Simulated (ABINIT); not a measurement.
# Calcium (Fm-3m): phonons and their coupling to the electrons, part 2 of 5

Wanted: the coupling constant λ of Calcium (Fm-3m) at ambient pressure.

ABINIT 10.8.3; DFT PBEsol, scalar-relativistic, plane waves, PseudoDojo norm-conserving pseudopotentials.

So far. Step 3 (Relaxing the cell and atoms): The volume changes by -6.9 % in this run and stands -6.9 % from the first cell. Step 4 (Self-consistent run for the response): The cell stands at -0.38 GPa: the relaxation ran with a smoothed and higher cutoff, and the difference is a stress of the finite basis. The relaxed cell has a = 5.457 Å (conventional setting).

### Step 5. Zone-centre response

At q = 0 one unit cell holds all displacements. The response is solved for single atoms along the cell's directions, and symmetry skips those that follow from others. The crystal is treated as a metal, which screens a static field, so no field response is asked.

Input file dfpt_gamma.abi:

```

# common to the responses
getwfk_filepath "gso_WFK"
kptopt 2
nqpt 1
qpt 0.0 0.0 0.0
asr 0
chneut 0

# displacements
rfphon 1
rfatpol 1 1
rfdir 1 1 1
tolvrs 1.0d-10
prtwf 0
prtpot 1

# basis, mesh and filling
ecut 28.0
ngkpt 8 8 8
nshiftk 1
shiftk 0.0 0.0 0.0
istwfk *1
occopt 7
tsmear 0.01
nband 11
nstep 100
diemac 1000000.0
prtebands 0
prtgsr 0

# cell and atoms
acell 3*1.0 Angstrom
rprim 
    0.0 2.728404434 2.728404434
    2.728404434 0.0 2.728404434
    2.728404434 2.728404434 0.0
ntypat 1
znucl 20
natom 1
typat 1
xred 
    0.0 0.0 0.0
pp_dirpath "./pseudo"
pseudos "Ca.upf"
```

Run with:

```
OMP_NUM_THREADS=1 mpirun -n 4 abinit dfpt_gamma.abi > dfpt_gamma.log
```

Numbers of over 12 decimals in the logs are rounded to 6 here.

dfpt_gamma.abo, the main output file:

```text
[banners, grids, parts of the stress and lines that vanish by symmetry left out]
- input  file    -> dfpt_gamma.abi
- output file    -> dfpt_gamma.abo
- root for input  files -> dfpt_gammai
- root for output files -> dfpt_gammao

 Symmetries : space group Fm -3 m (#225); Bravais cF (face-center cubic)
================================================================================
 Values of the parameters that define the memory need of the present run (RF).
     intxc =       0      iscf =       7    lmnmax =       6     lnmax =       6
     mgfft =      36  mpssoang =       3    mqgrid =    3001     natom =       1
  nloc_mem =       1    nspden =       1   nspinor =       1    nsppol =       1
      nsym =      48    n1xccc =    2501    ntypat =       1    occopt =       7
   xclevel =       2
-    mband =          11        mffmem =           1         mkmem =          65
-   mkqmem =          65        mk1mem =          65           mpw =        1964
      nfft =       46656          nkpt =         260
- my_mband =          11
================================================================================
================================================================================

--------------------------------------------------------------------------------
------------- Echo of variables that govern the present computation ------------
--------------------------------------------------------------------------------
-
- outvars: echo of selected default values
-   iomode0 =  0 , fftalg0 =312 , wfoptalg0 =  0
-
- outvars: echo of global parameters not present in the input file
-  max_nthreads =    1
-
 -outvars: echo values of preprocessed input variables --------
            acell      1.8897261259E+00  1.8897261259E+00  1.8897261259E+00 Bohr
              amu      4.00780000E+01
              asr           0
           chneut           0
             ecut      2.80000000E+01 Hartree
-          fftalg         312
           istwfk        1    0    0    0    1    0    0    0    0    0
                         0    0    0    0    0    0    0    0    0    0
                         0    0    0    0    0    0    0    0    0    1
                         0    0    0    1    0    0    0    0    0    0
                         0    0    0    0    0    0    0    0    0    0
                       outvar_i_n : Printing only first  50 k-points.
              ixc     -116133
              kpt      0.00000000E+00  0.00000000E+00  0.00000000E+00
                       1.25000000E-01  0.00000000E+00  0.00000000E+00
                       2.50000000E-01  0.00000000E+00  0.00000000E+00
                       3.75000000E-01  0.00000000E+00  0.00000000E+00
                       [...]
                       outvar_i_n : Printing only first  50 k-points.
           kptopt           2
         kptrlatt        8    0    0      0    8    0      0    0    8
          kptrlen      5.83327699E+01
P           mkmem          65
P          mkqmem          65
P          mk1mem          65
            natom           1
            nband          11
           nbdbuf           2
            ngfft          36      36      36
             nkpt         260
             nqpt           1
            nstep         100
             nsym          48
           ntypat           1
              occ      2.000000  2.000000  2.000000  2.000000  2.000000  0.000000
                       0.000000  0.000000  0.000000  0.000000  0.000000
                       2.000000  2.000000  2.000000  2.000000  2.000000  0.000000
                       0.000000  0.000000  0.000000  0.000000  0.000000
                       [...]
                       prtocc : prtvol=0, do not print more k-points.
           occopt           7
        optdriver           1
        prtebands           0
           prtgsr           0
           prtpot           1
            prtwf           0
           rfphon           1
            rprim      0.0000000000E+00  2.7284044340E+00  2.7284044340E+00
                       2.7284044340E+00  0.0000000000E+00  2.7284044340E+00
                       2.7284044340E+00  2.7284044340E+00  0.0000000000E+00
          spgroup         225
           symrel      1  0  0   0  1  0   0  0  1      -1  0  0   0 -1  0   0  0 -1
                       0 -1  1   0 -1  0   1 -1  0       0  1 -1   0  1  0  -1  1  0
                      -1  0  0  -1  0  1  -1  1  0       1  0  0   1  0 -1   1 -1  0
                       0  1 -1   1  0 -1   0  0 -1       0 -1  1  -1  0  1   0  0  1
                       [...]
           tolvrs      1.00000000E-10
            typat      1
              wtk        0.00195    0.00391    0.00391    0.00391    0.00195    0.00391
                         0.00391    0.00391    0.00391    0.00391    0.00391    0.00391
                         0.00391    0.00391    0.00391    0.00391    0.00391    0.00391
                         0.00391    0.00391    0.00391    0.00391    0.00391    0.00391
                       [...]
                       outvars : Printing only first  50 k-points.
            znucl       20.00000

================================================================================

 chkinp: Checking input parameters for consistency.

================================================================================
== DATASET  1 ==================================================================
-   mpi_nproc: 4, omp_nthreads: 1 (-1 if OMP is not activated)

--- !DatasetInfo
iteration_state: {dtset: 1, }
dimensions: {natom: 1, nkpt: 260, mband: 11, nsppol: 1, nspinor: 1, nspden: 1, mpw: 1964, }
cutoff_energies: {ecut:  28.0, pawecutdg:  -1.0, }
electrons: {nelect:   1.00000000E+01, charge:   0.00000000E+00, occopt:   7.00000000E+00, tsmear:   1.00000000E-02, }
meta: {optdriver: 1, rfphon: 1, }
...

 mkfilename: getwfk from: gso_WFK

 Real(R)+Recip(G) space primitive vectors, cartesian coordinates (Bohr,Bohr^-1):
 R(1)=  0.0000000  5.1559371  5.1559371  G(1)= -0.0969756  0.0969756  0.0969756
 R(2)=  5.1559371  0.0000000  5.1559371  G(2)=  0.0969756 -0.0969756  0.0969756
 R(3)=  5.1559371  5.1559371  0.0000000  G(3)=  0.0969756  0.0969756 -0.0969756
 Unit cell volume ucvol=  2.7412765E+02 bohr^3
 Angles (23,13,12)=  6.00000000E+01  6.00000000E+01  6.00000000E+01 degrees
 setup1 : take into account q-point for computing boxcut.

 getcut: wavevector=  0.0000  0.0000  0.0000  ngfft=  36  36  36
         ecut(hartree)=     28.000   => boxcut(ratio)=   2.07270

--- Pseudopotential description ------------------------------------------------
- pspini: atom type   1  psp file is ./pseudo/Ca.upf

   1.24610100E+02                                ecore*ucvol(ha*bohr**3)
--------------------------------------------------------------------------------

 ==>  initialize data related to q vector <==

 The list of irreducible perturbations for this q vector is:
    1)    idir= 1    ipert=   1

================================================================================

 The perturbation idir=   2  ipert=   1 is
 symmetric of a previously calculated perturbation.
 So, its SCF calculation is not needed.

 The perturbation idir=   3  ipert=   1 is
 symmetric of a previously calculated perturbation.
 So, its SCF calculation is not needed.

--------------------------------------------------------------------------------
 Perturbation wavevector (in red.coord.)   0.000000  0.000000  0.000000
 Perturbation : displacement of atom   1   along direction   1
 Found     4 symmetries that leave the perturbation invariant.
 symkpt : the number of k-points, thanks to the symmetries,
 is reduced to    95 .

--------------------------------------------------------------------------------

--------------------------------------------------------------------------------

 dfpt_looppert : total number of electrons, from k and k+q
  fully or partially occupied states are    1.000000E+01 and    1.000000E+01.
 Initialisation of the first-order wave-functions :
  ireadwf=   0

--- !BeginCycle
iteration_state: {dtset: 1, }
solver: {iscf: 7, nstep: 100, nline: 4, wfoptalg: 0, }
tolerances: {tolvrs: 1.00E-10, }
...

     iter   2DEtotal(Ha)        deltaE(Ha) residm    vres2
-ETOT  1  0.919081     -2.351E+03 6.077E+00 1.084E+02
 ETOT  2  3.26435504047140E-03 -9.158E-01 2.571E-01 9.560E+00
 ETOT  3  6.68940263665263E-04 -2.595E-03 2.023E-02 1.939E+00
 ETOT  4 -1.00316555591462E-03 -1.672E-03 4.137E-03 5.686E-02
 ETOT  5 -1.01791738717338E-03 -1.475E-05 1.328E-03 2.922E-03
 ETOT  6 -1.01842140594499E-03 -5.040E-07 2.787E-04 3.065E-05
 ETOT  7 -1.01843449357375E-03 -1.309E-08 9.929E-05 1.246E-07
 ETOT  8 -1.01843455951212E-03 -6.594E-11 2.039E-05 8.121E-09
 ETOT  9 -1.01843453859374E-03  2.092E-11 1.051E-05 6.173E-11

 At SCF step    9       vres2   =  6.17E-11 < tolvrs=  1.00E-10 =>converged.
================================================================================

 ----iterations are completed or convergence reached----

 Mean square residual over all n,k,spin=   35.379E-09; max=  10.510E-06

 Thirteen components of 2nd-order total energy (hartree) are
 1,2,3: 0th-order hamiltonian combined with 1st-order wavefunctions
     kin0=   1.46001078E+03 eigvalue=   2.41753941E+02  local=  -1.24165605E+03
 4,5,6: 1st-order hamiltonian combined with 1st and 0th-order wfs
 loc psp =  -2.60532805E+03  Hartree=   6.47544931E+02     xc=  -1.57332216E+02
 note that "loc psp" includes a xc core correction that could be resolved
 7,8,9: eventually, occupation + non-local contributions
    edocc=   3.67035944E+02     enl0=   1.03491854E+03   enl1=  -2.09922371E+03
 1-9 gives the relaxation energy (to be shifted if some occ is /=2.0)
   erelax=  -2.35227588E+03
 10,11,12 Non-relaxation  contributions : frozen-wavefunctions and Ewald
 fr.local=   1.33524488E+03 fr.nonlo=   1.04961301E+03  Ewald=   0.00000000E+00
 13,14 Frozen wf xc core corrections (1) and (2)
 frxc 1  =  -2.13444271E+02  frxc 2 =   1.80861236E+02
 Resulting in :
 2DEtotal=   -0.1018434539E-02 Ha. Also 2DEtotal=   -0.277130155959E-01 eV
    (2DErelax=   -2.3522758779E+03 Ha. 2DEnonrelax=    2.3522748595E+03 Ha)
    (  non-var. 2DEtotal :   -1.0176987365E-03 Ha)

================================================================================

 ---- first-order wavefunction calculations are completed ----

 ==> Compute Derivative Database <==

  2nd-order matrix (non-cartesian coordinates, masses not included,
   asr not included )
     j1       j2             matrix element
  dir pert dir pert     real part     imaginary part

   1    1   1    1        -0.0010177154         0.0000000000
   1    1   2    1        -0.0005088577         0.0000000000
   1    1   3    1        -0.0005088577         0.0000000000
   1    1   2    3         0.0000000000         0.0000000000
   1    1   3    3         0.0000000000         0.0000000000

   2    1   1    1        -0.0005088577         0.0000000000
   2    1   2    1        -0.0010177154         0.0000000000
   2    1   3    1        -0.0005088577         0.0000000000
   2    1   1    3         0.0000000000         0.0000000000
   2    1   3    3         0.0000000000         0.0000000000

   3    1   1    1        -0.0005088577         0.0000000000
   3    1   2    1        -0.0005088577         0.0000000000
   3    1   3    1        -0.0010177154         0.0000000000
   3    1   1    3         0.0000000000         0.0000000000
   3    1   2    3         0.0000000000         0.0000000000

   1    3   2    1         0.0000000000         0.0000000000
   1    3   3    1         0.0000000000         0.0000000000

   2    3   1    1         0.0000000000         0.0000000000
   2    3   3    1         0.0000000000         0.0000000000

   3    3   1    1         0.0000000000         0.0000000000
   3    3   2    1         0.0000000000         0.0000000000

  Dynamical matrix, in cartesian coordinates,
   if specified in the inputs, asr has been imposed
     j1       j2             matrix element
  dir pert dir pert     real part    imaginary part

   1    1   1    1        -0.0000191417         0.0000000000
   1    1   2    1         0.0000000000         0.0000000000
   1    1   3    1        -0.0000000000         0.0000000000

   2    1   1    1         0.0000000000         0.0000000000
   2    1   2    1        -0.0000191417         0.0000000000
   2    1   3    1        -0.0000000000         0.0000000000

   3    1   1    1        -0.0000000000         0.0000000000
   3    1   2    1        -0.0000000000         0.0000000000
   3    1   3    1        -0.0000191417         0.0000000000

  Phonon wavevector (reduced coordinates) :  0.00000  0.00000  0.00000
 Phonon energies in Hartree :
  -1.618667E-05 -1.618667E-05 -1.618667E-05
 Phonon frequencies in cm-1    :
- -3.552563E+00 -3.552563E+00 -3.552563E+00

== END DATASET(S) ==============================================================
================================================================================

 -outvars: echo values of variables after computation
            acell      1.8897261259E+00  1.8897261259E+00  1.8897261259E+00 Bohr
           etotal     -1.0184345386E-03
            fcart      0.0000000000E+00  0.0000000000E+00  0.0000000000E+00
           strten      0.0000000000E+00  0.0000000000E+00  0.0000000000E+00
================================================================================
```

It took 16 s on 4 MPI ranks of Arm Neoverse V1, shared host; 65 s of CPU time.

With one atom there are acoustic modes alone, which should vanish; they come out at 3.55 cm⁻¹ in size, the error that the sum rule removes later.

### Step 6. Phonons on a q mesh

Linear response treats each wavevector of the 4×4×4 mesh in the unit cell; the first-order potentials are kept for the electron-phonon matrix elements.

Input file dfpt_q.abi:

```
ndtset 7

# wavevectors
qpt1 0.25 0.0 0.0
qpt2 0.5 0.0 0.0
qpt3 0.25 0.25 0.0
qpt4 0.5 0.25 0.0
qpt5 -0.25 0.25 0.0
qpt6 0.5 0.5 0.0
qpt7 -0.25 0.5 0.25

# displacements
getwfk_filepath "gso_WFK"
getwfq_filepath "gso_WFK"
kptopt 3
nqpt 1
rfphon 1
rfatpol 1 1
rfdir 1 1 1
tolvrs 1.0d-10
prtwf 0
prtpot 1

# basis, mesh and filling
ecut 28.0
ngkpt 8 8 8
nshiftk 1
shiftk 0.0 0.0 0.0
istwfk *1
occopt 7
tsmear 0.01
nband 11
nstep 100
diemac 1000000.0
prtebands 0
prtgsr 0

# cell and atoms
acell 3*1.0 Angstrom
rprim 
    0.0 2.728404434 2.728404434
    2.728404434 0.0 2.728404434
    2.728404434 2.728404434 0.0
ntypat 1
znucl 20
natom 1
typat 1
xred 
    0.0 0.0 0.0
pp_dirpath "./pseudo"
pseudos "Ca.upf"
```

Run with:

```
OMP_NUM_THREADS=1 mpirun -n 4 abinit dfpt_q.abi > dfpt_q.log
```

dfpt_q.abo, the main output file:

```text
[banners, grids, parts of the stress and lines that vanish by symmetry left out]
- input  file    -> dfpt_q.abi
- output file    -> dfpt_q.abo
- root for input  files -> dfpt_qi
[...]
DATASET    1 : space group Fm -3 m (#225); Bravais cF (face-center cubic)
[...]
nfft =       46656          nkpt =         512
[...]
DATASET    2 : space group Fm -3 m (#225); Bravais cF (face-center cubic)
[...]
nfft =       46656          nkpt =         512
[...]
DATASET    3 : space group Fm -3 m (#225); Bravais cF (face-center cubic)
[...]
nfft =       46656          nkpt =         512
[...]
DATASET    4 : space group Fm -3 m (#225); Bravais cF (face-center cubic)
[...]
nfft =       46656          nkpt =         512
[...]
DATASET    5 : space group Fm -3 m (#225); Bravais cF (face-center cubic)
[...]
nfft =       46656          nkpt =         512
[...]
DATASET    6 : space group Fm -3 m (#225); Bravais cF (face-center cubic)
[...]
nfft =       46656          nkpt =         512
[...]
DATASET    7 : space group Fm -3 m (#225); Bravais cF (face-center cubic)
[...]
nfft =       46656          nkpt =         512
[...]
== DATASET  1 ==================================================================
[...]
cutoff_energies: {ecut:  28.0, pawecutdg:  -1.0, }
[...]
Perturbation : displacement of atom   1   along direction   1
[...]
-ETOT  1   17.843829602781     -2.491E+03 7.743E+00 4.984E+05
 ETOT  2   5.702122     -1.214E+01 2.920E-01 1.470E+05
 ETOT  3  0.825162     -4.877E+00 3.279E-02 1.945E+02
 ETOT  4  0.818744     -6.418E-03 1.854E-02 3.499E+01
 ETOT  5  0.817304     -1.441E-03 3.558E-03 2.732E-01
[...]
At SCF step   12       vres2   =  4.38E-11 < tolvrs=  1.00E-10 =>converged.
[...]
Perturbation : displacement of atom   1   along direction   2
[...]
-ETOT  1   1.150494     -2.357E+03 6.403E+00 1.113E+02
[...]
At SCF step   11       vres2   =  1.65E-11 < tolvrs=  1.00E-10 =>converged.
[...]
Phonon wavevector (reduced coordinates) :  0.25000  0.00000  0.00000
 Phonon energies in Hartree :
[...]
Phonon frequencies in cm-1    :
-  5.358067E+01  5.358067E+01  1.174692E+02
[...]
== DATASET  2 ==================================================================
[...]
cutoff_energies: {ecut:  28.0, pawecutdg:  -1.0, }
[...]
Perturbation : displacement of atom   1   along direction   1
[...]
-ETOT  1   5.849947     -2.498E+03 8.313E+00 2.921E+04
[...]
At SCF step   11       vres2   =  3.09E-11 < tolvrs=  1.00E-10 =>converged.
[...]
Perturbation : displacement of atom   1   along direction   2
[...]
-ETOT  1   1.351360     -2.362E+03 6.864E+00 1.095E+02
[...]
At SCF step   10       vres2   =  3.21E-11 < tolvrs=  1.00E-10 =>converged.
[...]
Phonon wavevector (reduced coordinates) :  0.50000  0.00000  0.00000
 Phonon energies in Hartree :
[...]
Phonon frequencies in cm-1    :
-  7.760096E+01  7.760096E+01  1.570800E+02
[...]
== DATASET  3 ==================================================================
[...]
cutoff_energies: {ecut:  28.0, pawecutdg:  -1.0, }
[...]
Perturbation : displacement of atom   1   along direction   1
[...]
-ETOT  1   11.929120317653     -2.453E+03 6.337E+00 2.366E+05
[...]
Phonon wavevector (reduced coordinates) :  0.25000  0.25000  0.00000
 Phonon energies in Hartree :
[...]
Phonon frequencies in cm-1    :
-  9.176405E+01  9.176405E+01  1.127995E+02
[...]
== DATASET  4 ==================================================================
[...]
cutoff_energies: {ecut:  28.0, pawecutdg:  -1.0, }
[...]
Perturbation : displacement of atom   1   along direction   1
[...]
-ETOT  1   5.463432     -2.476E+03 7.492E+00 2.558E+04
[...]
Perturbation : displacement of atom   1   along direction   2
[...]
-ETOT  1   2.852782     -2.407E+03 6.893E+00 6.842E+03
[...]
Perturbation : displacement of atom   1   along direction   3
[...]
-ETOT  1   1.818507     -2.375E+03 6.785E+00 1.094E+02
[...]
Phonon wavevector (reduced coordinates) :  0.50000  0.25000  0.00000
 Phonon energies in Hartree :
[...]
Phonon frequencies in cm-1    :
-  1.070183E+02  1.188383E+02  1.562178E+02
[...]
== DATASET  5 ==================================================================
[...]
cutoff_energies: {ecut:  28.0, pawecutdg:  -1.0, }
[...]
Perturbation : displacement of atom   1   along direction   1
[...]
-ETOT  1   4.126370     -2.423E+03 7.331E+00 2.436E+04
[...]
Perturbation : displacement of atom   1   along direction   3
[...]
-ETOT  1   1.323673     -2.362E+03 6.734E+00 1.128E+02
[...]
Phonon wavevector (reduced coordinates) : -0.25000  0.25000  0.00000
 Phonon energies in Hartree :
[...]
Phonon frequencies in cm-1    :
-  7.503818E+01  1.249882E+02  1.390627E+02
[...]
== DATASET  6 ==================================================================
[...]
cutoff_energies: {ecut:  28.0, pawecutdg:  -1.0, }
[...]
Perturbation : displacement of atom   1   along direction   1
[...]
-ETOT  1   3.779534     -2.451E+03 6.715E+00 6.869E+03
[...]
Phonon wavevector (reduced coordinates) :  0.50000  0.50000  0.00000
 Phonon energies in Hartree :
[...]
Phonon frequencies in cm-1    :
-  1.306316E+02  1.306316E+02  1.703597E+02
[...]
== DATASET  7 ==================================================================
[...]
cutoff_energies: {ecut:  28.0, pawecutdg:  -1.0, }
[...]
Perturbation : displacement of atom   1   along direction   1
[...]
-ETOT  1   2.754562     -2.423E+03 6.876E+00 2.579E+03
[...]
At SCF step   11       vres2   =  1.15E-12 < tolvrs=  1.00E-10 =>converged.
[...]
Perturbation : displacement of atom   1   along direction   2
[...]
-ETOT  1   3.356457     -2.445E+03 6.935E+00 3.440E+03
[...]
ETOT  9   1.856059      1.000E-11 3.055E-04 1.053E-09
 ETOT 10   1.856059     -6.685E-11 3.049E-04 9.913E-11
 At SCF step   10       vres2   =  9.91E-11 < tolvrs=  1.00E-10 =>converged.
[...]
Phonon wavevector (reduced coordinates) : -0.25000  0.50000  0.25000
 Phonon energies in Hartree :
[...]
Phonon frequencies in cm-1    :
-  1.102515E+02  1.517383E+02  1.517383E+02
[...]
fcart7     0.0000000000E+00  0.0000000000E+00  0.0000000000E+00
       
================================================================================
```

Wall time 17 min (4 MPI ranks); 70 min of CPU time.

This step gave:

* lowest mode on the q mesh (acoustic ones at the zone centre apart): 53.58 cm⁻¹

Frequencies (cm⁻¹) before the sum rule at the irreducible wavevectors but Γ, which is solved apart; negative means imaginary. Frequencies by wavevector:

| q (fractions) | star | mode 1 | mode 2 | mode 3 |
| --- | --- | --- | --- | --- |
| 0.25 0 0 | 8 | 53.58 | 53.58 | 117.5 |
| 0.5 0 0 | 4 | 77.6 | 77.6 | 157.1 |
| 0.25 0.25 0 | 6 | 91.76 | 91.76 | 112.8 |
| 0.5 0.25 0 | 24 | 107 | 118.8 | 156.2 |
| -0.25 0.25 0 | 12 | 75.04 | 125 | 139.1 |
| 0.5 0.5 0 | 3 | 130.6 | 130.6 | 170.4 |
| -0.25 0.5 0.25 | 6 | 110.2 | 151.7 | 151.7 |

[end of part 2 of 5]

[Host names and launcher messages were left out of these logs when they were recorded.]

[Logs are printed without paths, hosts, clocks, repeated set-up lines and the standing remarks that a program may print on its own settings, such as how far it seeks lower states.]

[Hosts, paths, dates, database ids (printed as entryN), source tags and the programs' standing remarks are cut or masked in the printed files.]
